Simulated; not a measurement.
**GdHO2: which magnetic order is lowest**

Wanted: the moments of GdHO2 and the energy of each order that was tried.

Main program and level: unnamed code; PBEsol with U = 6 eV on Gd f; plane-wave spin-polarised DFT, collinear, default PAW files, self-consistent single point.

Most raw output is cut from this account.

In doubt: couplings from runs with rigid moments are approximate, which bears on exchange couplings and what follows from them.

## 1. Starting point

It takes space group P2_1/m (No. 11, monoclinic). Conventional cell: a = 4.345 Å, b = 3.709 Å, c = 6.082 Å, α = 90.00°, β = 108.77°, γ = 90.00°. Nearest to Gd lie 7 O at 2.30 to 2.49 Å and 2 H at 2.92 Å. Nearest to H lie 5 O at 0.97 to 2.86 Å and 2 H at 2.11 Å and 2 Gd at 2.92 Å. Nearest to O lie 4 Gd at 2.30 to 2.34 Å. O has 3 H at 0.97 to 2.47 Å and 3 Gd at 2.40 to 2.49 Å nearest. Farther neighbours and most contacts between anions are not listed.

## 2. Order 1, typed as ferro ++

A self-consistent run from these starting moments shows which magnetic state they lead to.

All moments start parallel, the simplest order.

Input file input.yaml:

```yaml
crystal:
  lattice:
    - [4.3449790611, 0.0, 0.0]
    - [0.0, 3.70898442, 0.0]
    - [-1.9565960527, 0.0, 5.7584304452]
  atoms:
    - { symbol: Gd, position: [0.3331462, 0.75, 0.19042036], spin: 7.0 }
    - { symbol: Gd, position: [0.6668538, 0.25, 0.80957964], spin: 7.0 }
    - { symbol: H, position: [0.98233113, 0.75, 0.57812956] }
    - { symbol: H, position: [0.01766887, 0.25, 0.42187044] }
    - { symbol: O, position: [0.76483481, 0.75, 0.04810269] }
    - { symbol: O, position: [0.23516519, 0.25, 0.95189731] }
    - { symbol: O, position: [0.75373005, 0.75, 0.56161168] }
    - { symbol: O, position: [0.24626995, 0.25, 0.43838832] }
magnetization:
  spin_polarized: true
kpoints:
  mp_grid: { grid: [8, 8, 6] }
hamiltonian:
  xc: pbesol
  hubbard:
    sites: [{ species: Gd, l: f, u_eff: 6.0 }]
    projectors: ortho-atomic
scf:
  occupations: { method: fermi_dirac, width: 0.1 }
  lower_state_search: "off"
checkpoint:
  write: ground.run
  compress: false
  write_wavefunctions: false
  write_every: 100000
```

The run is started by

```
dft run input.yaml --threads 4 --pin off --max-ram 8192MiB --backend cpu --events-out ev --progress --plain --runs-dir out
```

It took 22 s on 4 threads of Arm Neoverse V2, shared host; peak memory 1.2 GiB; 77 s of CPU time.

Site moment by atom:

| atom | site moment (μB) |
| --- | --- |
| Gd1 | 6.86 |
| Gd2 | 6.86 |
| H3 | 0.00 |
| H4 | 0.00 |
| O5 | -0.04 |
| O6 | -0.04 |
| O7 | -0.01 |
| O8 | -0.01 |

The run ends ferromagnetic, with moments up to 6.86 μB.

## 3. Run 2 (antiferro +−)

Opposed moments come next; the k mesh has the same density, so that energies compare.

input.yaml, as its differences from that of step 2:

```diff
@@ -7,3 +7,3 @@
     - { symbol: Gd, position: [0.3331462, 0.75, 0.19042036], spin: 7.0 }
-    - { symbol: Gd, position: [0.6668538, 0.25, 0.80957964], spin: 7.0 }
+    - { symbol: Gd, position: [0.6668538, 0.25, 0.80957964], spin: -7.0 }
     - { symbol: H, position: [0.98233113, 0.75, 0.57812956] }
```

Run time: 39 s. Hardware: 4 threads; peak memory 1.2 GiB.

Site moment by atom:

| atom | site moment (μB) |
| --- | --- |
| Gd1 | 6.86 |
| Gd2 | -6.86 |
| H3 | 0.00 |
| H4 | 0.00 |
| O5 | 0.00 |
| O6 | 0.00 |
| O7 | 0.00 |
| O8 | 0.00 |

The run ends antiferromagnetic, with moments up to 6.86 μB, 0.493 meV an atom below the first run in free energy.

## 4. Start 3: antiferro q=(1/2,1/2,0) +−+−

Wavevectors q are in fractions of the reciprocal vectors of the first cell as typed.

This order needs a doubled cell of 16 atoms.

input.yaml, the sections that differ from step 3:

```yaml
crystal:
  lattice:
    - [8.6899581222, 0.0, 0.0]
    - [4.3449790611, 3.70898442, 0.0]
    - [-1.9565960527, 0.0, 5.7584304452]
  atoms:
    - { symbol: Gd, position: [0.7915731, 0.75, 0.19042036], spin: 7.0 }
    - { symbol: Gd, position: [0.2915731, 0.75, 0.19042036], spin: -7.0 }
    - { symbol: Gd, position: [0.2084269, 0.25, 0.80957964], spin: 7.0 }
    - { symbol: Gd, position: [0.7084269, 0.25, 0.80957964], spin: -7.0 }
    - { symbol: H, position: [0.116165565, 0.75, 0.57812956] }
    - { symbol: H, position: [0.616165565, 0.75, 0.57812956] }
    - { symbol: H, position: [0.883834435, 0.25, 0.42187044] }
    - { symbol: H, position: [0.383834435, 0.25, 0.42187044] }
    - { symbol: O, position: [0.007417405, 0.75, 0.04810269] }
    - { symbol: O, position: [0.507417405, 0.75, 0.04810269] }
    - { symbol: O, position: [0.992582595, 0.25, 0.95189731] }
    - { symbol: O, position: [0.492582595, 0.25, 0.95189731] }
    - { symbol: O, position: [0.001865025, 0.75, 0.56161168] }
    - { symbol: O, position: [0.501865025, 0.75, 0.56161168] }
    - { symbol: O, position: [0.998134975, 0.25, 0.43838832] }
    - { symbol: O, position: [0.498134975, 0.25, 0.43838832] }
kpoints:
  mp_grid: { grid: [4, 8, 6] }
# magnetization, hamiltonian, scf, checkpoint: as in step 3
```

Elapsed: 36 s, on 4 threads; peak memory 2.7 GiB; 2.4 min of CPU time.

Site moment by atom:

| atom | site moment (μB) |
| --- | --- |
| Gd1 | 6.86 |
| Gd2 | -6.86 |
| Gd3 | 6.86 |
| Gd4 | -6.86 |
| H5 | 0.00 |
| H6 | 0.00 |
| H7 | 0.00 |
| H8 | 0.00 |
| O9 | 0.00 |
| O10 | 0.00 |
| O11 | 0.00 |
| O12 | 0.00 |
| O13 | 0.00 |
| O14 | 0.00 |
| O15 | 0.00 |
| O16 | 0.00 |

The run ends antiferromagnetic, with moments up to 6.86 μB, 0.379 meV an atom below the first run in free energy.

## 5. Start 4: antiferro q=(0,1/2,1/2) +−+−

The density is converged from the given moments; the state reached depends on that start.

This order needs a doubled cell of 16 atoms.

This run holds the same structure in another cell (a 8.690 → 4.345 Å, b 5.713 → 7.418 Å, c 6.082 → 7.124 Å, α 104.2 → 58.6°, β 108.8 → 105.9°, γ 40.5 → 90.0°).

input.yaml, the sections that differ from step 4:

```yaml
crystal:
  lattice:
    - [4.3449790611, 0.0, 0.0]
    - [0.0, 7.41796884, 0.0]
    - [-1.9565960527, 3.70898442, 5.7584304452]
  atoms:
    - { symbol: Gd, position: [0.3331462, 0.27978982, 0.19042036], spin: 7.0 }
    - { symbol: Gd, position: [0.3331462, 0.77978982, 0.19042036], spin: -7.0 }
    - { symbol: Gd, position: [0.6668538, 0.72021018, 0.80957964], spin: 7.0 }
    - { symbol: Gd, position: [0.6668538, 0.22021018, 0.80957964], spin: -7.0 }
    - { symbol: H, position: [0.98233113, 0.08593522, 0.57812956] }
    - { symbol: H, position: [0.98233113, 0.58593522, 0.57812956] }
    - { symbol: H, position: [0.01766887, 0.91406478, 0.42187044] }
    - { symbol: H, position: [0.01766887, 0.41406478, 0.42187044] }
    - { symbol: O, position: [0.76483481, 0.350948655, 0.04810269] }
    - { symbol: O, position: [0.76483481, 0.850948655, 0.04810269] }
    - { symbol: O, position: [0.23516519, 0.649051345, 0.95189731] }
    - { symbol: O, position: [0.23516519, 0.149051345, 0.95189731] }
    - { symbol: O, position: [0.75373005, 0.09419416, 0.56161168] }
    - { symbol: O, position: [0.75373005, 0.59419416, 0.56161168] }
    - { symbol: O, position: [0.24626995, 0.90580584, 0.43838832] }
    - { symbol: O, position: [0.24626995, 0.40580584, 0.43838832] }
kpoints:
  mp_grid: { grid: [7, 5, 5] }
# magnetization, hamiltonian, scf, checkpoint: as in step 4
```

Run time: 33 s. Hardware: 4 threads; peak memory 2.5 GiB; 2.2 min of CPU time.

The run ends antiferromagnetic, with moments up to 6.86 μB, 0.323 meV an atom below the first run in free energy.

## 6. Run 5 (antiferro q=(0,0,1/2) +−−+)

This order needs a doubled cell of 16 atoms.

This run holds the same structure in another cell (b 7.418 → 3.709 Å, c 7.124 → 12.164 Å, α 58.6 → 90.0°, β 105.9 → 108.8°).

input.yaml, the sections that differ from step 5:

```yaml
crystal:
  lattice:
    - [4.3449790611, 0.0, 0.0]
    - [0.0, 3.70898442, 0.0]
    - [-3.9131921054, 0.0, 11.5168608904]
  atoms:
    - { symbol: Gd, position: [0.3331462, 0.75, 0.09521018], spin: 7.0 }
    - { symbol: Gd, position: [0.3331462, 0.75, 0.59521018], spin: -7.0 }
    - { symbol: Gd, position: [0.6668538, 0.25, 0.40478982], spin: -7.0 }
    - { symbol: Gd, position: [0.6668538, 0.25, 0.90478982], spin: 7.0 }
    - { symbol: H, position: [0.98233113, 0.75, 0.28906478] }
    - { symbol: H, position: [0.98233113, 0.75, 0.78906478] }
    - { symbol: H, position: [0.01766887, 0.25, 0.21093522] }
    - { symbol: H, position: [0.01766887, 0.25, 0.71093522] }
    - { symbol: O, position: [0.76483481, 0.75, 0.024051345] }
    - { symbol: O, position: [0.76483481, 0.75, 0.524051345] }
    - { symbol: O, position: [0.23516519, 0.25, 0.475948655] }
    - { symbol: O, position: [0.23516519, 0.25, 0.975948655] }
    - { symbol: O, position: [0.75373005, 0.75, 0.28080584] }
    - { symbol: O, position: [0.75373005, 0.75, 0.78080584] }
    - { symbol: O, position: [0.24626995, 0.25, 0.21919416] }
    - { symbol: O, position: [0.24626995, 0.25, 0.71919416] }
kpoints:
  mp_grid: { grid: [8, 8, 3] }
# magnetization, hamiltonian, scf, checkpoint: as in step 5
```

Elapsed: 26 s, on 4 threads; peak memory 2 GiB; 1.7 min of CPU time.

The run ends antiferromagnetic, with moments up to 6.86 μB.

## 7. Order 6, typed as antiferro q=(1/2,0,1/2) +−−+

This order needs a doubled cell of 16 atoms.

This run holds the same structure in another cell (a 4.345 → 8.690 Å, c 12.164 → 6.234 Å, β 108.8 → 67.5°).

input.yaml, the sections that differ from step 6:

```yaml
crystal:
  lattice:
    - [8.6899581222, 0.0, 0.0]
    - [0.0, 3.70898442, 0.0]
    - [2.3883830084, 0.0, 5.7584304452]
  atoms:
    - { symbol: Gd, position: [0.07136292, 0.75, 0.19042036], spin: 7.0 }
    - { symbol: Gd, position: [0.57136292, 0.75, 0.19042036], spin: -7.0 }
    - { symbol: Gd, position: [0.92863708, 0.25, 0.80957964], spin: -7.0 }
    - { symbol: Gd, position: [0.42863708, 0.25, 0.80957964], spin: 7.0 }
    - { symbol: H, position: [0.202100785, 0.75, 0.57812956] }
    - { symbol: H, position: [0.702100785, 0.75, 0.57812956] }
    - { symbol: H, position: [0.797899215, 0.25, 0.42187044] }
    - { symbol: H, position: [0.297899215, 0.25, 0.42187044] }
    - { symbol: O, position: [0.35836606, 0.75, 0.04810269] }
    - { symbol: O, position: [0.85836606, 0.75, 0.04810269] }
    - { symbol: O, position: [0.64163394, 0.25, 0.95189731] }
    - { symbol: O, position: [0.14163394, 0.25, 0.95189731] }
    - { symbol: O, position: [0.096059185, 0.75, 0.56161168] }
    - { symbol: O, position: [0.596059185, 0.75, 0.56161168] }
    - { symbol: O, position: [0.903940815, 0.25, 0.43838832] }
    - { symbol: O, position: [0.403940815, 0.25, 0.43838832] }
kpoints:
  mp_grid: { grid: [4, 8, 5] }
# magnetization, hamiltonian, scf, checkpoint: as in step 6
```

It took 21 s on 4 threads; peak memory 1.8 GiB.

The run ends antiferromagnetic, with moments up to 6.86 μB, 0.288 meV an atom below the first run in free energy.

## 8. The states side by side

Lowest of the starts tried; no proof of the ground state. Ranking, by row:

| typed order | final state | order kept | energy over the lowest (meV an atom) | energy (meV a magnetic atom) | largest moment (μB) | net moment (μB a cell) | atoms |
| --- | --- | --- | --- | --- | --- | --- | --- |
| antiferro +- | antiferromagnetic | yes | 0 | 0 | 6.857 | 0 | 8 |
| antiferro q=(1/2,1/2,0) +-+- | antiferromagnetic | yes | 0.114 | 0.456 | 6.857 | 0 | 16 |
| antiferro q=(0,1/2,1/2) +-+- | antiferromagnetic | yes | 0.17 | 0.68 | 6.856 | 0 | 16 |
| antiferro q=(1/2,0,1/2) +--+ | antiferromagnetic | yes | 0.205 | 0.818 | 6.857 | 0 | 16 |
| antiferro q=(0,0,1/2) +--+ | antiferromagnetic | yes | 0.481 | 1.924 | 6.856 | 0 | 16 |
| ferro ++ | ferromagnetic | yes | 0.493 | 1.971 | 6.856 | 14 | 8 |

## 9. Against a Heisenberg model

Couplings from a run on the lowest state (rigid moments), for some of the shells:

| pair | distance (Å) | mean J (meV) | range within the shell (meV) |
| --- | --- | --- | --- |
| Gd–Gd | 3.59 | -0.261 | 0 |
| Gd–Gd | 3.61 | -0.259 | 0 |
| Gd–Gd | 3.71 | -0.104 | 0 |
| Gd–Gd | 4.03 | -0.0233 | 0 |
| Gd–Gd | 4.34 | -0.0588 | 0 |
| Gd–Gd | 5.71 | 0.00207 | 0 |
| Gd–Gd | 5.75 | 8.5e-4 | 0 |
| Gd–Gd | 6.08 | 7.7e-4 | 0 |

With E = −Σ J e·e over ordered pairs, summed pair by pair out to 11.79 Å, the orders cost (meV a magnetic atom):

| typed order | self-consistent | from the couplings |
| --- | --- | --- |
| antiferro +- | 0.0 | 0.0 |
| antiferro q=(1/2,1/2,0) +-+- | 0.5 | 0.4 |
| antiferro q=(0,1/2,1/2) +-+- | 0.7 | 0.7 |
| antiferro q=(1/2,0,1/2) +--+ | 0.8 | 0.8 |
| antiferro q=(0,0,1/2) +--+ | 1.9 | 2.1 |
| ferro ++ | 2.0 | 2.2 |

## 10. Results

| Item | Value |
| --- | --- |
| lowest state found | antiferromagnetic (typed antiferro +−) |
| largest site moment in that state | 6.86 μB |
| net moment a cell in that state | 0 μB |
| next state | antiferromagnetic, 0.456 meV a magnetic atom higher |

Of the runs that finished, the antiferromagnetic state from the start «antiferro +−» lies lowest, with moments up to 6.86 μB, 0.46 meV a magnetic atom below the next, another antiferromagnetic state. The two lowest states lie so close that the mesh, the functional or spin–orbit coupling could swap them. The moments on Gd change by no more than 1 % between the orders, so they keep their size. The couplings rank the orders as the self-consistent runs do; the largest miss is 0.185 meV, on an order at 1.97 meV.

To bear in mind: The k meshes of the cells are not all equivalent, which blurs small differences. Only the starts of this study were tried; further patterns, canted and longer-period orders are not in the ranking. The cell is a computed entry of a database, at its computed volume; whether it is the phase that this substance takes at low temperature was not checked, so the results belong to this structure alone. The program's own search for lower states was off in the run that this rests on. The 4f shell is half filled, so it carries no orbital moment to first order.

[Logs and program files are shortened in this print: banners, set-up blocks, solver, clock and traceback lines can be left out without a mark of their own.]

[Logs are printed without paths, hosts, clocks, repeated set-up lines and the standing remarks that a program may print on its own settings, such as how far it seeks lower states.]

[Hosts, paths, dates, database ids (printed as entryN), source tags and the programs' standing remarks are cut or masked in the printed files.]

[Where a cell is said to come from a database of computed structures, the database is the Materials Project.]
